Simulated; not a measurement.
# Preparing BaTiO3 (R3m) as a host crystal, part 3 of 3

Before any defect goes in: BaTiO3 (R3m) at rest, and how it screens a charge.

Plane-wave PAW DFT, LDA; relaxation of the host's cell and atoms; PAW set soft_1 (the session's first sound run).

So far. Step 3 (Dielectric tensors of the host): The principal values of the electronic dielectric tensor are 6.04, 6.34 and 6.34. The principal values of the static dielectric tensor are 48.10, 86.50 and 86.50.

### 7. Defect free supercell relaxed from displaced atoms

This step: plane-wave PAW DFT, LDA; relaxation of the defect-free supercell from random displacements, a test of the host's stability; PAW set soft_1.

pristine.rattled/input.yaml reads:

```yaml
crystal:
  lattice:
    - [5.5762900405, 3.2194725234, 4.5609911257]
    - [-5.5762900405, 3.2194725234, 4.5609911257]
    - [0.0, -6.4389451445, 4.5609910568]
  atoms:
    - { symbol: Ba, position: [-0.000526345, -0.000526345, -0.000526345] }
    - { symbol: Ti, position: [0.2537754166, 0.2537754166, 0.2537754166] }
    - { symbol: O, position: [0.2447884092, 0.4927246098, 0.2447884092] }
    - { symbol: O, position: [0.2447884092, 0.2447884092, 0.4927246098] }
    - { symbol: O, position: [0.4927246098, 0.2447884092, 0.2447884092] }
    - { symbol: Ba, position: [-0.000526345, -0.000526345, 0.499473655] }
    - { symbol: Ti, position: [0.2537754166, 0.2537754166, 0.7537754166] }
    - { symbol: O, position: [0.2447884092, 0.4927246098, 0.7447884092] }
    - { symbol: O, position: [0.2447884092, 0.2447884092, 0.9927246098] }
    - { symbol: O, position: [0.4927246098, 0.2447884092, 0.7447884092] }
    - { symbol: Ba, position: [-0.000526345, 0.499473655, -0.000526345] }
    - { symbol: Ti, position: [0.2537754166, 0.7537754166, 0.2537754166] }
    - { symbol: O, position: [0.2447884092, 0.9927246098, 0.2447884092] }
    - { symbol: O, position: [0.2447884092, 0.7447884092, 0.4927246098] }
    - { symbol: O, position: [0.4927246098, 0.7447884092, 0.2447884092] }
    - { symbol: Ba, position: [-0.000526345, 0.499473655, 0.499473655] }
    - { symbol: Ti, position: [0.2537754166, 0.7537754166, 0.7537754166] }
    - { symbol: O, position: [0.2447884092, 0.9927246098, 0.7447884092] }
    - { symbol: O, position: [0.2447884092, 0.7447884092, 0.9927246098] }
    - { symbol: O, position: [0.4927246098, 0.7447884092, 0.7447884092] }
    - { symbol: Ba, position: [0.499473655, -0.000526345, -0.000526345] }
    - { symbol: Ti, position: [0.7537754166, 0.2537754166, 0.2537754166] }
    - { symbol: O, position: [0.7447884092, 0.4927246098, 0.2447884092] }
    - { symbol: O, position: [0.7447884092, 0.2447884092, 0.4927246098] }
    - { symbol: O, position: [0.9927246098, 0.2447884092, 0.2447884092] }
    - { symbol: Ba, position: [0.499473655, -0.000526345, 0.499473655] }
    - { symbol: Ti, position: [0.7537754166, 0.2537754166, 0.7537754166] }
    - { symbol: O, position: [0.7447884092, 0.4927246098, 0.7447884092] }
    - { symbol: O, position: [0.7447884092, 0.2447884092, 0.9927246098] }
    - { symbol: O, position: [0.9927246098, 0.2447884092, 0.7447884092] }
    - { symbol: Ba, position: [0.499473655, 0.499473655, -0.000526345] }
    - { symbol: Ti, position: [0.7537754166, 0.7537754166, 0.2537754166] }
    - { symbol: O, position: [0.7447884092, 0.9927246098, 0.2447884092] }
    - { symbol: O, position: [0.7447884092, 0.7447884092, 0.4927246098] }
    - { symbol: O, position: [0.9927246098, 0.7447884092, 0.2447884092] }
    - { symbol: Ba, position: [0.499473655, 0.499473655, 0.499473655] }
    - { symbol: Ti, position: [0.7537754166, 0.7537754166, 0.7537754166] }
    - { symbol: O, position: [0.7447884092, 0.9927246098, 0.7447884092] }
    - { symbol: O, position: [0.7447884092, 0.7447884092, 0.9927246098] }
    - { symbol: O, position: [0.9927246098, 0.7447884092, 0.7447884092] }
basis:
  ecutwfc: 420
  xc_grid: 2
hamiltonian:
  xc: lda
  pseudopotentials: { kind: paw, paw: { folder: soft_1 }, xc_functional: pbe }
kpoints:
  mp_grid: { grid: [1, 1, 1], shift: [0.25, 0.25, 0.25] }
scf:
  occupations: { method: fermi_dirac, width: 0.01 }
  max_iter: 80
output:
  forces: true
relax:
  f_tol: 0.01
  max_steps: 120
  random_displacement: { amplitude: 0.08, seed: 733 }
checkpoint:
  write: "../pristine.rattled.run"
  compress: false
  write_wavefunctions: false
  write_every: 100000
```

Started as:

```console
$ dft run input.yaml --threads 4 --pin off --max-ram 15073MiB --backend cpu --events-out ev --progress --plain --runs-dir out
```

Numbers of over 12 decimals in the logs are rounded to 6 here.

The program printed:

```text
[...]
Crystal: 40 atoms, lattice volume = 491.293 Å³
Basis set: ecut = 420 eV, 9651 PW (Γ), exchange–correlation on 108×108×108 points (8 copies of the dense FFT grid, shifted against one another)
Bands: 200, of which v1, the nominal top of the filled ones, is band 160 counted from 1 (159 counted from 0)
Symmetry: 1 space group operations
k-points: 1
[...]
SCF iter   1: F=—  HF=-79238.905195 eV  |F-HF|=—  |Δ(HF+E_count)|=         —  Δρ=5.49e-2  dr2=1.51e1  ethr=3.10e-3  ⟨swp⟩=6.0  Hψ=757  notcnv=0  defer=8
[...]
SCF iter   8: F=-79235.063050 eV  HF=-79235.063050 eV  |F-HF|=1.63e-7  |Δ(HF+E_count)|=   5.71e-7  Δρ=5.79e-6  dr2=2.62e-7  ethr=7.81e-10  ⟨swp⟩=3.0  Hψ=524  notcnv=0
SCF 1 converged in 8 iterations: F = -79235.063050 eV  dr2 = 2.62e-7
[...]
relax step   1: F+E_penalty+E_count = -79235.06304985 eV  Δ(F+E_penalty+E_count) = +0.000e0 eV  max|allowed force component| = 2.900e0 eV/Å  Δτ_max = 0.0000 Å  (8 SCF iters, dr2 threshold 2.50e-6 eV, accepted)
[...]
relax step   2: F+E_penalty+E_count = -79236.58552508 eV  Δ(F+E_penalty+E_count) = -1.522e0 eV  max|allowed force component| = 1.333e0 eV/Å  Δτ_max = 0.1950 Å  (6 SCF iters, dr2 threshold 1.00e-4 eV, accepted)
relax step   3: F+E_penalty+E_count = -79237.27013513 eV  Δ(F+E_penalty+E_count) = -6.846e-1 eV  max|allowed force component| = 5.194e-2 eV/Å  Δτ_max = 0.1252 Å  (6 SCF iters, dr2 threshold 1.00e-4 eV, accepted)
relax step   4: F+E_penalty+E_count = -79237.27013682 eV  Δ(F+E_penalty+E_count) = -1.690e-6 eV  max|allowed force component| = 5.198e-2 eV/Å  Δτ_max = 0.0000 Å  (6 SCF iters, accepted)
relax step   5: F+E_penalty+E_count = -79237.27236655 eV  Δ(F+E_penalty+E_count) = -2.230e-3 eV  max|allowed force component| = 3.140e-3 eV/Å  Δτ_max = 0.0080 Å  (6 SCF iters, dr2 threshold 1.69e-7 eV, accepted)
[...]
SCF iter   6: F=-79237.272367 eV  HF=-79237.272367 eV  |F-HF|=4.37e-11  |Δ(HF+E_count)|=  1.46e-11  Δρ=1.69e-9  dr2=1.78e-14  ethr=1.00e-12  ⟨swp⟩=1.0  Hψ=370  notcnv=0
SCF 6 converged in 6 iterations: F = -79237.272367 eV  dr2 = 1.78e-14
relax step   6: F+E_penalty+E_count = -79237.27236656 eV  Δ(F+E_penalty+E_count) = -2.809e-9 eV  max|allowed force component| = 3.137e-3 eV/Å  Δτ_max = 0.0000 Å  (6 SCF iters, accepted)
SCF converged after 6 iterations
Free energy (F): -79237.272367 eV
[...]
Internal energy: -79237.272367 eV  (E = F + TS)
E sigma→0 (E₀):  -79237.272367 eV
Fermi energy:    11.731827 eV
[...]
--- Forces (eV/Å), atoms counted from 1 ---
  atom   1  Ba     0.00083332     0.00085830     0.00039131
  atom   2  Ti    -0.00034980     0.00005192     0.00313743
  atom   3  O      0.00001910     0.00011736    -0.00140299
  atom   4  O     -0.00012844     0.00079295    -0.00104503
  atom   5  O     -0.00017644    -0.00026978    -0.00020150
  atom   6  Ba    -0.00018508    -0.00021531    -0.00002492
  atom   7  Ti     0.00049892    -0.00191451     0.00201305
  atom   8  O     -0.00048826     0.00022824    -0.00034882
  atom   9  O     -0.00037273     0.00027362    -0.00104015
  atom  10  O      0.00035197    -0.00017642    -0.00193105
  atom  11  Ba    -0.00042658    -0.00002465     0.00054902
  atom  12  Ti     0.00083927    -0.00032544     0.00182071
  atom  13  O      0.00003762    -0.00046586    -0.00052741
  atom  14  O     -0.00034261    -0.00072721    -0.00025302
  atom  15  O      0.00087706    -0.00071474    -0.00082144
  atom  16  Ba    -0.00051255    -0.00050147    -0.00011958
  atom  17  Ti     0.00067146    -0.00020637     0.00165730
  atom  18  O     -0.00123955     0.00051503    -0.00182358
  atom  19  O      0.00005729     0.00078721    -0.00149012
  atom  20  O      0.00069069     0.00035180    -0.00057223
  atom  21  Ba     0.00034154     0.00083829     0.00009785
  atom  22  Ti    -0.00084017    -0.00003441     0.00224673
  atom  23  O      0.00086953    -0.00045850    -0.00066134
  atom  24  O      0.00022580     0.00065947    -0.00036340
  atom  25  O     -0.00063212    -0.00136247    -0.00161656
  atom  26  Ba     0.00057565     0.00061546     0.00070790
  atom  27  Ti    -0.00129287    -0.00094539     0.00251616
  atom  28  O     -0.00020254     0.00086178    -0.00028928
  atom  29  O      0.00121612     0.00009766    -0.00060408
  atom  30  O      0.00006436     0.00075920    -0.00066120
  atom  31  Ba     0.00067072    -0.00014225     0.00051554
  atom  32  Ti    -0.00158310     0.00092939     0.00288771
  atom  33  O     -0.00028914    -0.00052322     0.00007576
  atom  34  O      0.00038473     0.00064506    -0.00064422
  atom  35  O     -0.00044798    -0.00019746    -0.00075422
  atom  36  Ba    -0.00016462     0.00075353    -0.00091677
  atom  37  Ti    -0.00099055     0.00033987     0.00133473
  atom  38  O      0.00102103    -0.00023972    -0.00074385
  atom  39  O     -0.00013738    -0.00099448    -0.00000800
  atom  40  O      0.00055634    -0.00003651    -0.00108642
  max |Σ_I F_I| component: 5.21e-8 eV/Å
--- Relaxed structure (6 steps of the walk, 6 accepted, 0 SCFs on fresh bases) ---
  F+E_penalty+E_count = -79237.27236656 eV   max|allowed force component| = 3.137e-3 eV/Å
  atoms:
    - { symbol: Ba, position: [0.000956, -0.000868, -7.007745894973047e-5] }
    - { symbol: Ti, position: [0.255438, 0.253580, 0.254359] }
    - { symbol: O, position: [0.245738, 0.491792, 0.244673] }
    - { symbol: O, position: [0.245710, 0.243847, 0.492599] }
    - { symbol: O, position: [0.493643, 0.243841, 0.244652] }
    - { symbol: Ba, position: [0.000982, -0.000874, 0.499916] }
    - { symbol: Ti, position: [0.255452, 0.253602, 0.754357] }
    - { symbol: O, position: [0.245693, 0.491788, 0.744650] }
    - { symbol: O, position: [0.245725, 0.243869, 0.992590] }
    - { symbol: O, position: [0.493646, 0.243901, 0.744655] }
    - { symbol: Ba, position: [0.000982, 0.499111, -8.826970500055986e-5] }
    - { symbol: Ti, position: [0.255433, 0.753591, 0.254370] }
    - { symbol: O, position: [0.245692, 0.991799, 0.244643] }
    - { symbol: O, position: [0.245719, 0.743873, 0.492577] }
    - { symbol: O, position: [0.493640, 0.743897, 0.244636] }
    - { symbol: Ba, position: [0.000998, 0.499125, 0.499911] }
    - { symbol: Ti, position: [0.255435, 0.753607, 0.754387] }
    - { symbol: O, position: [0.245751, 0.991790, 0.744683] }
    - { symbol: O, position: [0.245700, 0.743859, 0.992598] }
    - { symbol: O, position: [0.493629, 0.743851, 0.744665] }
    - { symbol: Ba, position: [0.500972, -0.000872, -6.978026732493148e-5] }
    - { symbol: Ti, position: [0.755434, 0.253568, 0.254365] }
    - { symbol: O, position: [0.745689, 0.491800, 0.244648] }
    - { symbol: O, position: [0.745709, 0.243851, 0.492575] }
    - { symbol: O, position: [0.993652, 0.243892, 0.244641] }
    - { symbol: Ba, position: [0.500966, -0.000878, 0.499919] }
    - { symbol: Ti, position: [0.755445, 0.253570, 0.754365] }
    - { symbol: O, position: [0.745727, 0.491787, 0.744650] }
    - { symbol: O, position: [0.745693, 0.243878, 0.992584] }
    - { symbol: O, position: [0.993638, 0.243838, 0.744667] }
    - { symbol: Ba, position: [0.500968, 0.499132, -8.768602902731182e-5] }
    - { symbol: Ti, position: [0.755436, 0.753550, 0.254386] }
    - { symbol: O, position: [0.745736, 0.991783, 0.244632] }
    - { symbol: O, position: [0.745697, 0.743857, 0.492581] }
    - { symbol: O, position: [0.993642, 0.743837, 0.244657] }
    - { symbol: Ba, position: [0.500986, 0.499132, 0.499936] }
    - { symbol: Ti, position: [0.755444, 0.753578, 0.754386] }
    - { symbol: O, position: [0.745684, 0.991800, 0.744648] }
    - { symbol: O, position: [0.745722, 0.743851, 0.992562] }
    - { symbol: O, position: [0.993643, 0.743894, 0.744647] }
```

Run time: 25 s. Hardware: 4 threads of Arm Neoverse V1, shared host; peak memory 0.83 GiB.

Step by step:

| step | energy less that of the first step (eV) | largest force component (eV/Å) |
| --- | --- | --- |
| 1 | 0.0000 | 2.8995 |
| 2 | -1.5225 | 1.3327 |
| 3 | -2.2071 | 0.0519 |
| 4 | -2.2071 | 0.0520 |
| 5 | -2.2093 | 0.0031 |
| 6 | -2.2093 | 0.0031 |

Final coordinates:

```xyz
40
Lattice="5.5763 3.2195 4.5610 -5.5763 3.2195 4.5610 0.0000 -6.4389 4.5610" Properties=species:S:1:pos:R:3 pbc="T T T"
Ba    0.0102    0.0007    0.0001
Ti    0.0104    0.0010    3.4818
O    -1.3721    0.7990    4.4798
O     0.0104   -1.5957    4.4796
O     1.3930    0.7990    4.4795
Ba    0.0104   -3.2186    2.2806
Ti    0.0103   -3.2184    5.7624
O    -1.3723   -2.4205    6.7600
O     0.0104   -4.8150    6.7602
O     1.3927   -2.4203    6.7603
Ba   -2.7777    1.6106    2.2805
Ti   -2.7779    1.6107    5.7623
O    -4.1605    2.4088    6.7600
O    -2.7778    0.0143    6.7602
O    -1.3955    2.4090    6.7602
Ba   -2.7777   -1.6088    4.5611
Ti   -2.7780   -1.6089    8.0430
O    -4.1601   -0.8107    9.0409
O    -2.7779   -3.2054    9.0406
O    -1.3953   -0.8108    9.0405
Ba    2.7984    1.6105    2.2806
Ti    2.7985    1.6106    5.7622
O     1.4158    2.4088    6.7600
O     2.7985    0.0142    6.7600
O     4.1809    2.4090    6.7602
Ba    2.7984   -1.6089    4.5610
Ti    2.7986   -1.6088    8.0428
O     1.4160   -0.8106    9.0406
O     2.7983   -3.2053    9.0406
O     4.1811   -0.8109    9.0405
Ba    0.0102    3.2204    4.5610
Ti    0.0105    3.2202    8.0427
O    -1.3720    4.0187    9.0406
O     0.0103    1.6239    9.0405
O     1.3930    4.0184    9.0405
Ba    0.0103    0.0008    6.8417
Ti    0.0104    0.0008   10.3234
O    -1.3724    0.7990   11.3210
O     0.0104   -1.5954   11.3210
O     1.3927    0.7992   11.3212
```

The relaxation ends 55 meV an atom lower than the displaced start, with a largest force component of 0.0031 eV/Å.

### 8. Results

```yaml
primitive_cell_vectors_lengths: 3.945, 3.945, 3.945 Å
electronic_dielectric_constant: principal values (6.04, 6.34, 6.34)
static_dielectric_constant: principal values (48.10, 86.50, 86.50)
gap_on_the_k_mesh_of_the_response_run_pbesol: 2.19 eV
supercell_relaxed_in_its_symmetry_less_the_displaced_and_relaxed_one: 0.000 eV
energy_an_atom_at_one_point_at_less_that_on_the_dense_mesh: -0.004 eV
```

Step 6: First to last step the energy falls by 0.002 eV; the largest move, 0.007 Å, is that of Ti32 and 7 other atoms alike. Step 7: The energy fell by 2.209 eV from the randomly displaced start; against the sites as typed, Ti17 ends farthest off, by 0.01 Å, once the mean shift is taken out. The displaced cell ends within 0.01 eV of the symmetric one relaxed in its symmetry, so no lower structure shows in this supercell. The k-mesh can miss the band edges, so this gap is an upper bound at this level. All at zero temperature.

[Logs are printed without paths, hosts, clocks, repeated set-up lines and the standing remarks that a program may print on its own settings, such as how far it seeks lower states.]

[Hosts, paths, dates, database ids (printed as entryN), source tags and the programs' standing remarks are cut or masked in the printed files.]

[Runs of the host that timed out are not shown.]

[For some hosts the program warned that the k-mesh of the response run may be too coarse for force constants and the static dielectric constant; such warnings are not always shown.]
